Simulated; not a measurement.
# V_C (−2) in a 64-atom cell of SiC (F-43m), part 2 of 2

Wanted: the geometry of V_C at charge −2 in SiC (F-43m), and the states that it brings. We take a cell of 64 host atoms with 1 C taken out.

Plane-wave PAW DFT, r2SCAN; relaxation and single points of a defect supercell at fixed charge in a uniform background.

So far. Step 2 (Geometry, r2SCAN): Among the atoms that came to bonding distance: Si11–Si18 2.45 Å (from 3.08); Si33–Si18 2.45 Å (from 3.08); Si56–Si18 2.54 Å (from 3.08).

## Step 3: Levels and charges at this geometry

Level of this step: plane-wave PAW DFT, r2SCAN; single point of a charged defect supercell on the structure relaxed with r2SCAN; PAW set soft_1.

Defect states can disperse in a cell of this size, so the energy is taken again at a 2×2×2 shifted mesh, on the relaxed structure. This run also reports how far each state near the gap is spread.

The sampling is now a 2×2×2 shifted mesh.

qm2.point/input.yaml reads:

```yaml
crystal:
  checkpoint: "../qm2.relax.run"
  host: checkpoint
total_charge: -2
basis:
  ecutwfc: 500
  xc_grid: 2
hamiltonian:
  xc: r2scan
  pseudopotentials: { kind: paw, paw: { folder: soft_1 } }
kpoints:
  mp_grid: { grid: [2, 2, 2], shift: [0.5, 0.5, 0.5] }
scf:
  occupations: { method: fermi_dirac, width: 0.01 }
  max_iter: 80
output:
  forces: true
  eigenvalues: true
  charged_corrections:
    epsilon: 7.06
    static_epsilon: 10.43
    defect_position: [0.375, 0.375, 0.375]
  eigenstates: { localisation: true }
  populations: true
  band_densities: [{ bands: [v1, v1] }, { bands: [c1, c1] }]
  write_density: true
  write_potential: true
  volumetric_format: npy
checkpoint:
  read: "../qm2.relax.run"
  write: "../qm2.point.run"
  compress: false
  write_wavefunctions: false
  write_every: 100000
```

Launch:

```
dft run input.yaml --threads 4 --pin off --max-ram 7536MiB --backend cpu --events-out ev --progress --plain --runs-dir out
```

Numbers of over 12 decimals in the logs are rounded to 6 here.

Log:

```text
[...]
crystal.checkpoint: the structure is that of <dir>, a `relax` run, at its step 13: its result, under r2scan at a charge of -2 e; 63 atoms read, 0 with a starting moment; crystal.structure_sha256 for this input is
[...]
Crystal: 63 atoms, lattice volume = 661.501 Å³
Basis set: ecut = 500 eV, 16831 PW (Γ), exchange–correlation on 128×128×128 points (8 copies of the dense FFT grid, shifted against one another)
Bands: 190, of which v1, the nominal top of the filled ones, is band 127 counted from 1 (126 counted from 0)
Symmetry: 1 space group operations
[...]
k-points: 4 of 8 (time reversal used)
[...]
SCF iter   7: F=-28243.338869 eV  HF=-28243.338869 eV  |F-HF|=4.07e-10  |Δ(HF+E_count)|=   1.37e-8  Δρ=8.26e-7  dr2=4.87e-9  dr2_τ=4.19e-10  ethr=3.94e-11  ⟨swp⟩=9.0  Hψ=4140  notcnv=0
SCF 1 converged in 7 iterations: F = -28243.338869 eV  dr2 = 4.87e-9
[...]
SCF converged after 7 iterations
Free energy (F): -28243.338869 eV
[...]
Internal energy: -28243.338869 eV  (E = F + TS)
E sigma→0 (E₀):  -28243.338869 eV
Fermi energy:    11.276229 eV
[...]
--- Forces (eV/Å), atoms counted from 1 ---
  atom   1  Si    -0.04857296    -0.04893151     0.02964554
  atom   2  Si    -0.08703019    -0.03019537     0.08828962
  [... 3 atoms left out ...]
  atom   6  C      0.08236020     0.08160894     0.13754836
  [... 4 atoms left out ...]
  atom  11  Si     0.04492865     0.00178946     0.19336763
  [... 2 atoms left out ...]
  atom  14  C      0.02533706    -0.01548245    -0.04984031
  [... 3 atoms left out ...]
  atom  18  Si     0.15747121     0.15911872    -0.25254318
  [... 1 atom left out ...]
  atom  20  C     -0.00816725    -0.02880647     0.00407436
  [... 1 atom left out ...]
  atom  22  C     -0.02891387    -0.01089694     0.00213803
  [... 10 atoms left out ...]
  atom  33  Si     0.00166611     0.04552828     0.19131532
  [... 2 atoms left out ...]
  atom  36  C     -0.01570135     0.02674109    -0.04956522
  [... 8 atoms left out ...]
  atom  45  C      0.02133312     0.02163192     0.01358525
  [... 10 atoms left out ...]
  atom  56  Si    -0.19837288    -0.20043943    -0.27246396
  [... 7 atoms left out ...]
  max |Σ_I F_I| component: 5.10e-3 eV/Å
--- Charged-cell corrections in eV (Makov–Payne, q = -2.000 e, ε = 7.060 of the electrons, 10.430 with the ions) ---
[...]
E_corr1          = +1.328327  (monopole, q²α_M/2εL)
  F Makov-Payne    = n/a  (the rows are of the electrons' constant alone; dft place-levels tells what screens the charge)
[...]
--- Band table (eV) ---
[...]
[... further k-points left out ...]
--- Löwdin populations: 63 sites ---
  site symbol       q [e]
     0     Si      2.9710
     1     Si      2.9676
  [... 3 atoms left out ...]
     5      C      4.9866
  [... 4 atoms left out ...]
    10     Si      3.3751
  [... 2 atoms left out ...]
    13      C      4.9433
  [... 3 atoms left out ...]
    17     Si      3.4966
  [... 1 atom left out ...]
    19      C      4.9772
  [... 1 atom left out ...]
    21      C      4.9771
  [... 10 atoms left out ...]
    32     Si      3.3750
  [... 2 atoms left out ...]
    35      C      4.9433
  [... 8 atoms left out ...]
    44      C      4.9511
  [... 10 atoms left out ...]
    55     Si      3.4201
  [... 7 atoms left out ...]
  spilling = 0.010655 (of n_electrons = 254.000000)
--- Band densities, each state counted as filled ---
  window                                       electrons  max residual (eV)  cut levels
  bands: [v1, v1]                               2.000000             3.3e-9           0
  bands: [c1, c1]                               2.000000             2.1e-4           0
```

Elapsed: 60 s, on 4 threads of Arm Neoverse V1, shared host; peak memory 3.1 GiB.

Reading the cycles: dr2 is the Hartree energy of the density residual (eV), the measure of convergence; HF is the Harris–Foulkes estimate of the energy, which meets the free energy F at convergence.

Under r2SCAN at a 2×2×2 shifted mesh the largest force component on this structure is 0.27 eV/Å, so it isn't at rest in these settings.

States next to the filling edge at the first k-point, on the run's own zero (eigenstates.tsv). The participation number counts the atoms that a state is spread over, of 63; bands count from 0.

```
spin  band  energy (eV)  occupation  participation  largest share on  share
both   121        8.519        2.00           40.3               C63   0.06
both   122        8.755        2.00           36.6               C20   0.06
both   123        8.935        2.00           41.5               C23   0.05
both   124        8.946        2.00           35.7               C22   0.05
both   125       10.456        2.00           10.9              Si56   0.23
both   126       10.745        2.00           12.7              Si11   0.14
both   127       11.838        0.00           57.9              Si56   0.04
both   128       11.880        0.00           57.3              Si11   0.04
both   129       12.029        0.00           59.2               Si1   0.03
both   130       12.536        0.00           19.6              Si18   0.13
both   131       13.203        0.00           57.9              Si33   0.02
```

Under r2SCAN at the first k-point of a 2×2×2 shifted mesh, the highest filled state is spread over 13 of 63 atoms, and the lowest empty one, 1.09 eV above it, is spread over 58 of 63 atoms.

Valence electrons by atom (Löwdin), nearest atoms first, with the excess over far atoms of the same element, which can also hold differences between inequivalent host sites (the log counts sites from 0):

```
atom  distance from the centre (Å)  electrons  excess
Si18                          1.26      3.497   0.524
Si11                          1.84      3.375   0.403
Si56                          1.85      3.420   0.448
Si33                          1.86      3.375   0.403
 C14                          3.00      4.943  -0.044
 C36                          3.01      4.943  -0.044
 C20                          3.02      4.977  -0.010
 C22                          3.03      4.977  -0.010
```

Smooth density of the highest filled band in the ac plane at fractional y = 0.375, through the centre, with atoms of C within 0.45 Å of it.

Ten steps, logarithmic in the rise over the least value, from '0' (0.00 × 1e-2 Å⁻³) to '9' (8.74 × 1e-2 Å⁻³), each cell a mean:
```
344320000000000122123322
122211000000000011245552
111110000000000011356653
111110000000000112346653
123210000000000122235542
344310000000001233223321
455410000000001454322112
466422100000122565321112
346664111110245554311001
125774123332156521110000
024542345555225420000000
001235666677521210000000
002468887777752000000000
013679986677753100000000
024689985467653100000000
013579986567653100000000
012357888888652100000000
013433689998631110000000
026774379998523420000010
126997357886346621111112
446997435664257644321123
567676323432145565431124
566523111220022465421124
555410000000001344311113
```
Columns run along a (8.7 Å), rows up along c (8.7 Å). Atoms in or near the plane, at fractional coordinates: C at (0.13, 0.13), C at (0.12, 0.63), C at (0.38, 0.87), C at (0.63, 0.12), C at (0.88, 0.37), C at (0.62, 0.62), C at (0.88, 0.87).

Smooth density of the lowest empty band in the ac plane at fractional y = 0.375, through the centre, with atoms of C within 0.45 Å of it.

Values in units of 1e-2 Å⁻³, 13 rows by 16 columns, each cell a mean:
```
0.5 0.7 0.6 0.4 0.2 0.1 0.2 0.1 0.2 0.5 0.7 0.5 0.2 0.2 0.2 0.1
0.5 0.7 0.7 0.5 0.3 0.3 0.2 0.2 0.4 0.7 0.9 0.7 0.3 0.3 0.4 0.2
0.3 0.5 0.5 0.3 0.1 0.2 0.2 0.1 0.3 0.6 0.8 0.7 0.3 0.2 0.2 0.2
0.2 0.2 0.3 0.1 0.2 0.5 0.6 0.3 0.1 0.2 0.6 0.6 0.6 0.6 0.6 0.4
0.3 0.4 0.5 0.3 0.6 1.0 1.0 0.6 0.3 0.8 0.9 0.6 0.7 0.8 0.8 0.6
0.2 0.3 0.3 0.3 0.9 1.4 1.4 0.8 0.3 1.1 0.7 0.1 0.4 0.6 0.6 0.4
0.2 0.4 0.4 0.2 0.5 1.1 1.2 1.1 0.7 0.4 0.4 0.2 0.2 0.2 0.3 0.1
0.4 0.7 0.9 0.7 0.4 0.2 0.4 0.9 1.4 1.2 0.9 0.6 0.2 0.2 0.2 0.2
0.4 0.6 0.8 1.2 1.1 0.6 0.2 0.6 1.4 1.4 1.0 0.6 0.3 0.3 0.2 0.1
0.2 0.3 0.3 0.5 0.9 1.2 0.6 0.3 0.7 0.8 0.5 0.2 0.1 0.3 0.3 0.2
0.1 0.4 0.9 0.4 0.5 1.0 0.9 0.5 0.1 0.3 0.4 0.2 0.3 0.5 0.6 0.4
0.5 0.7 0.7 0.5 0.4 0.7 0.8 0.6 0.3 0.4 0.4 0.2 0.4 0.7 0.8 0.7
0.6 0.6 0.3 0.1 0.2 0.4 0.5 0.4 0.1 0.2 0.3 0.2 0.2 0.4 0.6 0.6
```
Columns run along a (8.7 Å), rows up along c (8.7 Å). Atoms in or near the plane, at fractional coordinates: C at (0.13, 0.13), C at (0.12, 0.63), C at (0.38, 0.87), C at (0.63, 0.12), C at (0.88, 0.37), C at (0.62, 0.62), C at (0.88, 0.87).

Valence density in the ac plane at fractional y = 0.375, through the centre, with atoms of C within 0.45 Å of it. It is the smooth field of the valence electrons, not physical close to the nuclei.

Ten even steps from '0' (0.1 e/Å³) to '9' (1.6 e/Å³), each cell a mean:
```
100000123432100001123432
100000248863100000248863
100000269984100000269984
100000259984100000259984
100000135652100000135652
111111112221111111112221
134432100001123321100001
259963100000257863100000
279983100000269983100000
269973100000259983100000
135542100000136652100000
112221110000112221111111
100011111000000001123432
100012221000000000248863
100012221100000000269984
100011221111000000259983
100011112221100000135652
111111112222111111112221
123432111221123332100000
248973111111247863100000
259994100000259994100000
258984100000259994100000
135642100000136763100000
112221111111112221111111
```
Columns run along a (8.7 Å), rows up along c (8.7 Å). Atoms in or near the plane, at fractional coordinates: C at (0.13, 0.13), C at (0.12, 0.63), C at (0.38, 0.87), C at (0.63, 0.12), C at (0.88, 0.37), C at (0.62, 0.62), C at (0.88, 0.87).

From the caveats of place-levels on the r2SCAN run of this state at a 2×2×2 shifted mesh, each cut to its opening words:

- charge −2: it parts from the run at its places by a charge that spreads by about 1.7 Å along one vector (1.5 Å or more is wide), by its potential at epsilon 7.06, taken [...]
- charge −2: a band-filling correction moves a carrier to the host's band edge, which changes its energy by -0.467 eV

## Step 4: Outcome

```yaml
charge: −2
total_moment: none, the run has no spin polarisation
energy_gained_in_the_first_finished_relaxation_of_this_state_as_set_up: 2.90 eV, from the randomly displaced start
largest_displacement_from_the_ideal_sites: 0.63 Å
atoms_nearest_to_the_centre: Si 1.26, Si 1.84, Si 1.85, Si 1.86, C 3.00, C 3.01, C 3.02, C 3.03, C 3.03, C 3.03 Å
highest_filled_state_at_the_first_k_point: spread over 13 of 63 atoms
lowest_empty_state_at_the_first_k_point: 1.09 eV above it, spread over 58 of 63 atoms
```

In words: At charge −2 the cell relaxes by 2.90 eV from its start (a figure that depends in part on that start) in its first finished relaxation; after the last one (r2SCAN) atoms stand up to 0.63 Å from the ideal sites; at the first k-point the highest filled state is spread over 13 of 63 atoms and the lowest empty one lies 1.09 eV above it. place-levels (r2SCAN) holds charge −2 at 0 μB, and puts (−1/−2) at 2.28 eV (with band filling) above the valence top, with a gap of 1.69 eV. The energy fell by 2.897 eV from the randomly displaced start; against the sites as typed, Si18 ends farthest off, by 0.63 Å, once the mean shift is taken out. Against a neutral run at the same places, place-levels reads the difference in charge as wide (1.71 Å where it is widest against the cell, wide from 1.51 Å); the carrier so read can be that of either run. Under r2SCAN at a 2×2×2 shifted mesh, the place-levels run that reads this state adds a band-filling term of -0.47 eV, which it does where it finds carriers beyond a band edge of the host. Limits: the images are only 8.7 Å apart; r2SCAN makes the gap too small and tends to spread out bound carriers; force components of up to 0.27 eV/Å remain in a run at the final settings.

[Logs are printed without paths, hosts, clocks, repeated set-up lines and the standing remarks that a program may print on its own settings, such as how far it seeks lower states.]

[Hosts, paths, dates, database ids (printed as entryN), source tags and the programs' standing remarks are cut or masked in the printed files.]

[A defect's name tells the site on which it was built; relaxed atoms can leave that site.]

[For some hosts the program warned that the k-mesh of the response run may be too coarse for force constants and the static dielectric constant; such warnings are not shown here.]
